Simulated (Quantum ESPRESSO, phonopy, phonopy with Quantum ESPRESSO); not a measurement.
# BAs (F-43m): phonons against volume

Wanted: mode Grüneisen parameters of BAs and a free-energy fit over volumes.

Measurements to reproduce:
- volume expansion coefficient 11.55 1e-6/K near room temperature (given in “Basic Physical Properties of Cubic Boron Arsenide (three times its linear coefficient)”, 2019, arxiv:1911.11281)
- volume expansion coefficient 10.8 1e-6/K near room temperature (given in “Thermal expansion coefficients of high thermal conducting BAs and BP materials (three times its linear coefficient)”, 2019, arxiv:1906.04101)

Calculated with Quantum ESPRESSO 7.5; DFT LDA, scalar-relativistic, plane waves, GBRV ultrasoft pseudopotentials.

## (1) Starting point

The structure is cubic, space group F-43m (No. 216). Conventional cell: a = 4.777 Å, b = 4.777 Å, c = 4.777 Å, α = 90.00°, β = 90.00°, γ = 90.00°. B has 4 As at 2.07 Å nearest. Nearest to As lie 4 B at 2.07 Å. Farther neighbours are not listed.

## (2) A first coarse run

Before spending time, one coarse run tells the gap and the pressure of the starting cell.

The input, probe.in:

```
&CONTROL
  calculation = 'scf'
  prefix      = 'x'
  outdir      = './tmp'
  pseudo_dir  = './pseudo'
  tprnfor     = .true.
  tstress     = .true.
  verbosity   = 'high'
/
&SYSTEM
  ibrav       = 0
  nat         = 2
  ntyp        = 2
  ecutwfc     = 40.0
  ecutrho     = 240.0
  occupations = 'smearing'
  smearing    = 'gaussian'
  degauss     = 0.01
/
&ELECTRONS
  conv_thr         = 1.0d-07
  mixing_beta      = 0.7
  electron_maxstep = 100
/
ATOMIC_SPECIES
 B      10.8100  B.upf
 As     74.9216  As.upf
CELL_PARAMETERS angstrom
     0.000000000    2.388500000    2.388500000
     2.388500000    0.000000000    2.388500000
     2.388500000    2.388500000    0.000000000
ATOMIC_POSITIONS crystal
 B      0.000000000   0.000000000   0.000000000
 As     0.250000000   0.250000000   0.250000000
K_POINTS automatic
 6 6 6 0 0 0
```

On the command line:

```bash
$ OMP_NUM_THREADS=1 mpirun -n 8 pw.x -nk 8 -in probe.in > probe.out
```

Then come: relaxation; self-consistent run; born charges and dielectric tensor; forces on a displaced cell; A displaced supercell; lattice dynamics at this volume, V/V0 1; ground state at this cell, V/V0 1.015; lattice dynamics at this volume, V/V0 1.015; self-consistent run, V/V0 0.985; lattice dynamics at this volume, V/V0 0.985; ground state at this cell, V/V0 1.03; zone-centre response; lattice dynamics at this volume, V/V0 1.03; ground state at this cell, V/V0 0.97; phonons, V/V0 0.97; ground state at this cell, V/V0 1.05; phonons, V/V0 1.05; mode Grüneisen parameters; free-energy fit. Settings of the main run: cutoff 40 Ry, 9×9×9 k-mesh, fixed occupations, 3×3×3 supercell, supercell k mesh 3×3×3, displacement 0.02 Å.

Q: Predict the isothermal bulk modulus at 300 K.

Near room temperature BAs expands by 11.5 × 10⁻⁶/K in volume by LDA, with C_P = 17.1 J/(mol K) per mole of atoms and B_T = 143 GPa. C_P at room temperature is 69 % of the classical 3R an atom, so the stiffest modes are still partly frozen out. A measured volume expansion coefficient near room temperature is 11.55 1e-6/K (arxiv:1911.11281); the calculated 11.5 1e-6/K agrees within half a per cent.

```
volume expansion coefficient at 300 K  : 11.53 1e-6/K
isothermal bulk modulus at 300 K       : 143.2 GPa
C_P at 300 K                           : 17.11 J/mol-atom/K
Grüneisen parameter at 300 K           : 0.787
mean mode Grüneisen parameter at 300 K : 0.773
```

The heat-capacity-weighted Grüneisen parameter goes from 0.32 at 50 K to 0.884 at 800 K. Weighting γ by the density of states and each mode's heat capacity at 300 K, modes below 250 cm⁻¹ give about 24 % of the sum of γC that drives the expansion, those up to 500 cm⁻¹ 23 % and the rest 53 %. Among the labelled points γ is largest for branch 4 at W (628 cm⁻¹, 1.5) and most negative for branch 1 at L (138 cm⁻¹, -0.11).

Measured cost of this study's runs, whether or not they are used above (LDA, BAs, cutoff 40 Ry), on shared hosts:

| program | run | atoms | k-mesh | supercell | hardware | runs | wall time |
| --- | --- | --- | --- | --- | --- | --- | --- |
| Quantum ESPRESSO's pw.x | SCF | 2 | 6×6×6 | – | 8 MPI ranks of Arm Neoverse V1 | 1 | 1.2 s |
| Quantum ESPRESSO's pw.x | cell relaxation | 2 | 6×6×6 | – | 8 MPI ranks of Arm Neoverse V1 | 1 | 3 s |
| Quantum ESPRESSO's pw.x | SCF | 2 | 8×8×8 | – | 8 MPI ranks of Arm Neoverse V1 | 6 | 1.5 to 1.8 s each |
| Quantum ESPRESSO's ph.x | phonons by linear response | 2 | 8×8×8 | – | 8 MPI ranks of Arm Neoverse V1 | 6 | 10 to 11 s each |
| Quantum ESPRESSO's pw.x | SCF | 54 in the unit cell | 3×3×3 | 3×3×3 | 4 MPI ranks of Arm Neoverse V1 | 7 | 13 to 16 min each |

Each time is that of one step. Some steps read the files of earlier runs, which need not all be listed here.

[Logs are printed without paths, hosts, clocks, repeated set-up lines and the standing remarks that a program may print on its own settings, such as how far it seeks lower states.]

[Hosts, paths, dates, database ids (printed as entryN), source tags and the programs' standing remarks are cut or masked in the printed files.]

[A step with changed settings may run another functional than the one named; its input shows which.]

[Pressures of single members of a volume series are the stress at the run's cutoff; with an incomplete basis they can lie off −dE/dV of the same runs, and they are not shown converged.]
